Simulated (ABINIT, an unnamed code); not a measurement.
# How the form of the self-energy moves the gap of AlCl3 (C2/m), part 2 of 2

Aim: compare treatments of exchange, screening and correlation for the gap of AlCl3 (C2/m).

ABINIT 10.8.3; PBEsol and many-body steps on it, plane waves. Known limits of the many-body steps: not at the basis limit; coarse k mesh.

So far. Step 5 (G0W0, von der Linden-Horsch plasmon pole): Against G0W0 in ABINIT (2×2×2 mesh, 239 bands, screening to 141.5 eV, Godby-Needs plasmon pole), the gap moves by +0.123 eV. Step 6 (G0W0, Engel-Farid plasmon pole): Against G0W0 in ABINIT (2×2×2 mesh, 239 bands, screening to 141.5 eV, Godby-Needs plasmon pole), the gap moves by +0.099 eV.

**7. One-shot Hartree-Fock**

This step: one-shot Hartree-Fock on PBEsol, plane waves, norm-conserving pseudopotentials.

Input file run.abi:

```
acell 3*1.0 Angstrom
rprim 
  2.957000000000 -5.117000000000 0.000000000000
  2.957000000000 5.117000000000 0.000000000000
  -1.925331082300 0.000000000000 5.838750227900
ntypat 2
znucl 13 17
natom 8
typat 1 1 2 2 2 2 2 2
xred 
  0.833800000000 0.166200000000 0.000000000000
  0.166200000000 0.833800000000 0.000000000000
  0.069510000000 0.426890000000 0.775200000000
  0.573110000000 0.930490000000 0.224800000000
  0.930490000000 0.573110000000 0.224800000000
  0.426890000000 0.069510000000 0.775200000000
  0.214700000000 0.214700000000 0.226300000000
  0.785300000000 0.785300000000 0.773700000000
pp_dirpath "pseudos"
pseudos "Al.upf, Cl.upf"
ecut 25
ngkpt 2 2 2
nshiftk 1
shiftk 0 0 0
kptopt 1
chksymbreak 0
istwfk *1
occopt 1
irdwfk 1
optdriver 4
nband 28
gwcalctyp 5
ecutsigx 25
symsigma 1
nkptgw 3
kptgw 
  0.5000000000 0.5000000000 0.0000000000
  0.5000000000 0.0000000000 0.5000000000
  0.0000000000 0.0000000000 0.0000000000
bdgw 
  23 26
  23 26
  23 26
ixc_sigma 40
fftgw 31
indata_prefix "in"
outdata_prefix "out"
tmpdata_prefix "tmp"
```

On the command line:

```console
> OMP_NUM_THREADS=1 mpirun -n 4 abinit run.abi > log
```

Numbers of over 12 decimals in the logs are rounded to 6 here.

Log:

```text
.Version 10.8.3 of ABINIT. v10.8.2 released Aug 2026.

 Symmetries : space group C2/m (# 12); Bravais mC (1-face-center monocl.)
[... echo of the input left out ...]
== DATASET  1 ==================================================================
-   mpi_nproc: 4, omp_nthreads: 1 (-1 if OMP is not activated)

--- !DatasetInfo
iteration_state: {dtset: 1, }
dimensions: {natom: 8, nkpt: 6, mband: 28, nsppol: 1, nspinor: 1, nspden: 1, mpw: 7136, }
cutoff_energies: {ecut:  25.0, pawecutdg:  -1.0, }
[...]
Band     E0 <VxcDFT>   SigX SigC(E0)      Z dSigC/dE  Sig(E)    E-E0       E
[...]
25   6.262 -10.660  -5.908   0.000   1.000   0.000  -5.908   4.752  11.014
       26   6.389 -11.203  -6.350   0.000   1.000   0.000  -6.350   4.853  11.242

== END DATASET(S) ==============================================================
================================================================================

 -outvars: echo values of variables after computation  --------
           etotal      0.0000000000E+00
            nband          28
             nkpt           6
          spgroup          12
 [... the other variables as echoed above ...]

 Calculation completed.
```

Numbers from this step:

```yaml
quasiparticle_gap_on_the_points_computed: 13.83 eV
starting_gap_on_the_mesh: 5.152 eV
k_of_the_valence_top: 0.5, 0.5, 0
k_of_the_conduction_bottom: 0.5, 0, 0.5
least_direct_quasiparticle_gap_on_the_computed_points: 13.92 eV
```

Against G0W0 in ABINIT (2×2×2 mesh, 239 bands, screening to 141.5 eV, Godby-Needs plasmon pole), the gap moves by +5.989 eV.

**8. Screening, 2×2×2 mesh, 239 bands, screening to 141.5 eV**

This step: RPA screening on PBEsol, plane waves, norm-conserving pseudopotentials.

run.abi, as its differences from that of step 7:

```diff
@@ -29,18 +29,14 @@
 irdwfk 1
-optdriver 4
-nband 28
-gwcalctyp 5
-ecutsigx 25
-symsigma 1
-nkptgw 3
-kptgw 
-  0.5000000000 0.5000000000 0.0000000000
-  0.5000000000 0.0000000000 0.5000000000
-  0.0000000000 0.0000000000 0.0000000000
-bdgw 
-  23 26
-  23 26
-  23 26
-ixc_sigma 40
-fftgw 31
+optdriver 3
+nband 239
+ecuteps 5.2
+inclvkb 2
+awtr 1
+symchi 1
+gwcalctyp 2
+nfreqre 16
+freqremax 40 eV
+nfreqim 8
+spmeth 1
+nomegasf 120
 indata_prefix "in"
```

Log:

```text
.Version 10.8.3 of ABINIT. v10.8.2 released Aug 2026.

 Symmetries : space group C2/m (# 12); Bravais mC (1-face-center monocl.)
[... echo of the input left out ...]
== DATASET  1 ==================================================================
-   mpi_nproc: 4, omp_nthreads: 1 (-1 if OMP is not activated)

--- !DatasetInfo
iteration_state: {dtset: 1, }
dimensions: {natom: 8, nkpt: 6, mband: 239, nsppol: 1, nspinor: 1, nspden: 1, mpw: 7136, }
cutoff_energies: {ecut:  25.0, pawecutdg:  -1.0, }
electrons: {nelect:   4.80000000E+01, charge:   0.00000000E+00, occopt:   1.00000000E+00, tsmear:   1.00000000E-02, }

 SCREENING: Calculation of the susceptibility and dielectric matrices

 Based on a program developped by R.W. Godby, V. Olevano, G. Onida, and L. Reining.
 Incorporated in ABINIT by V. Olevano, G.-M. Rignanese, and M. Torrent.
.Using double precision arithmetic ; gwpc =  8

[... cell and pseudopotentials left out ...]
--------------------------------------------------------------------------------

 ==== K-mesh for the wavefunctions ====
 Number of points in the irreducible wedge :     6
[... list of points left out ...]
 Together with  4 symmetry operations and time-reversal symmetry
 yields     8 points in the full Brillouin Zone.

 ==== Q-mesh for the screening function ====
 Number of points in the irreducible wedge :     6
[... list of points left out ...]
 Together with  4 symmetry operations and time-reversal symmetry
 yields     8 points in the full Brillouin Zone.

 setmesh: FFT mesh size selected  =    32x   32x   40
          total number of points  =        40960

 vcoul_init : cutoff-mode = AUXILIARY_FUNCTION
 q-points for optical limit:   1
     1)      0.000010    0.000020    0.000030

- screening: taking advantage of time-reversal symmetry
- Maximum band index for partially occupied states nbvw = 24
- Remaining bands to be divided among processors   nbcw = 215
- Number of bands treated by each node ~53

 Number of electrons calculated from density =   48.0000; Expected =   48.0000
 average of density, n =  0.040256
 r_s =    1.8101
 omega_plasma =   19.3539 [eV]

 calculating chi0 at frequencies [eV] :
  1    0.000000E+00    0.000000E+00
  2    2.666667E+00    0.000000E+00
  3    5.333333E+00    0.000000E+00
[...]
23    0.000000E+00    4.929114E+01
 24    0.000000E+00    6.940246E+01

--------------------------------------------------------------------------------
  q-point number  1        q = ( 0.000000, 0.000000, 0.000000) [r.l.u.]
--------------------------------------------------------------------------------
[... chi0 elements left out ...]
  [... further frequencies ...]

 No. of calculated frequencies >  15, stop printing
 For q-point:  0.000010 0.000020 0.000030
  dielectric constant =   2.9144
  dielectric constant without local fields =   3.6703

  Average fulfillment of the sum rule on Im[epsilon] for q-point    1 :     72.30  [%]
[... wings left out ...]
  q-point number  2        q = ( 0.500000, 0.000000, 0.000000) [r.l.u.]
--------------------------------------------------------------------------------
[... chi0 elements left out ...]
  [... further frequencies ...]

 No. of calculated frequencies >  15, stop printing
  Average fulfillment of the sum rule on Im[epsilon] for q-point    2 :     75.33  [%]

 [... 4 further q-points ...]
```

Numbers from this step:

| Item | Value |
| --- | --- |
| ε∞ with local fields, on this mesh, along the program's q direction | 2.914 |
| the same without local fields | 3.670 |
| plasma frequency | 19.35 eV |
| plane waves in the screening matrix | 667 |

**9. G0W0, contour deformation**

This step: G0W0 on PBEsol, plane waves, norm-conserving pseudopotentials.

run.abi, as its differences from that of step 8:

```diff
@@ -29,14 +29,19 @@
 irdwfk 1
-optdriver 3
+optdriver 4
 nband 239
+gwcalctyp 2
+ecutsigx 25
+symsigma 1
+nkptgw 3
+kptgw 
+  0.5000000000 0.5000000000 0.0000000000
+  0.5000000000 0.0000000000 0.5000000000
+  0.0000000000 0.0000000000 0.0000000000
+bdgw 
+  23 26
+  23 26
+  23 26
 ecuteps 5.2
-inclvkb 2
-awtr 1
-symchi 1
-gwcalctyp 2
-nfreqre 16
-freqremax 40 eV
-nfreqim 8
-spmeth 1
-nomegasf 120
+irdscr 1
+gwmem 01
 indata_prefix "in"
```

Log:

```text
.Version 10.8.3 of ABINIT. v10.8.2 released Aug 2026.

 Symmetries : space group C2/m (# 12); Bravais mC (1-face-center monocl.)
[... echo of the input left out ...]
== DATASET  1 ==================================================================
-   mpi_nproc: 4, omp_nthreads: 1 (-1 if OMP is not activated)

--- !DatasetInfo
iteration_state: {dtset: 1, }
dimensions: {natom: 8, nkpt: 6, mband: 239, nsppol: 1, nspinor: 1, nspden: 1, mpw: 7136, }
cutoff_energies: {ecut:  25.0, pawecutdg:  -1.0, }
[...]
Band     E0 <VxcDFT>   SigX SigC(E0)      Z dSigC/dE  Sig(E)    E-E0       E
[...]
26   6.389 -11.203  -6.350  -3.138   0.831  -0.203  -9.778   1.425   7.814
       26   0.000   0.000   0.000  -0.000   0.000   0.000  -0.000  -0.000  -0.000

== END DATASET(S) ==============================================================
================================================================================

 -outvars: echo values of variables after computation  --------
           etotal      0.0000000000E+00
            nband         239
             nkpt           6
          spgroup          12
 [... the other variables as echoed above ...]

 Calculation completed.
```

Numbers from this step:

* G0W0 gap on the points computed: 7.838 eV
* starting gap on the mesh: 5.152 eV
* k of the valence top: 0.5, 0.5, 0
* k of the conduction bottom: 0.5, 0, 0.5
* least direct G0W0 gap on the computed points: 7.917 eV

Against G0W0 in ABINIT (2×2×2 mesh, 239 bands, screening to 141.5 eV, Godby-Needs plasmon pole), the gap moves by −0.004 eV.

**10. The runs together**

```csv
run,mesh,bands,screening cutoff (eV),DFT gap (eV),gap on the mesh (eV),direct (eV),ε∞ used
"G0W0, Godby-Needs plasmon pole",2×2×2,239,141.5,5.152,7.842,7.922,2.91
"G0W0, von der Linden-Horsch plasmon pole",2×2×2,239,141.5,5.152,7.965,8.048,2.91
"G0W0, Engel-Farid plasmon pole",2×2×2,239,141.5,5.152,7.941,8.022,2.91
one-shot Hartree-Fock,2×2×2,-,-,5.152,13.831,13.917,-
"G0W0, contour deformation",2×2×2,239,141.5,5.152,7.838,7.917,2.91
```

**11. Outcome**

```json
{"G0W0, Godby-Needs plasmon pole": "7.842 eV", "G0W0, von der Linden-Horsch plasmon pole": "7.965 eV", "G0W0, Engel-Farid plasmon pole": "7.941 eV", "one-shot Hartree-Fock": "13.831 eV", "G0W0, contour deformation": "7.838 eV", "known limits": "not at the basis limit; coarse k mesh"}
```

In words: G0W0, von der Linden-Horsch plasmon pole: +0.123 eV against G0W0, Godby-Needs plasmon pole. G0W0, Engel-Farid plasmon pole: +0.099 eV against G0W0, Godby-Needs plasmon pole. One-shot Hartree-Fock: +5.989 eV against G0W0, Godby-Needs plasmon pole. G0W0, contour deformation: −0.004 eV against G0W0, Godby-Needs plasmon pole. Bare exchange alone opens the gap to 13.83 eV; against G0W0, correlation takes back 5.99 eV. Bands and cutoff are finite, so the gap is not at the basis limit. The miss can reach some tenths of an eV and take either sign; the mesh is an error of its own. In the G0W0 runs levels were corrected at 3 k points alone, so a gap called «on the mesh» is the least over those, and an edge elsewhere would be missed. The 2×2×2 mesh is coarse for this cell, which bears on the long-range parts of exchange and screening.

[Paths, hosts, dates, memory and timing lines, banners, echoed tables and standing remarks are left out of the program output.]

[Logs are printed without paths, hosts, clocks, repeated set-up lines and the standing remarks that a program may print on its own settings, such as how far it seeks lower states.]

[Runs of the session that timed out or met a known fault of the program may be left out.]

[Hosts, paths, dates, database ids (printed as entryN), source tags and the programs' standing remarks are cut or masked in the printed files.]

[G0W0 gaps are taken among the corrected bands and points alone; a level outside them can change the order at an edge.]

[Where the unnamed code stands beside ABINIT at settings called matched, ABINIT's density can come from a denser mesh and the files from another edition; pairs whose starting gaps differed by over 0.03 eV were left out, so agreement reads better than it is.]
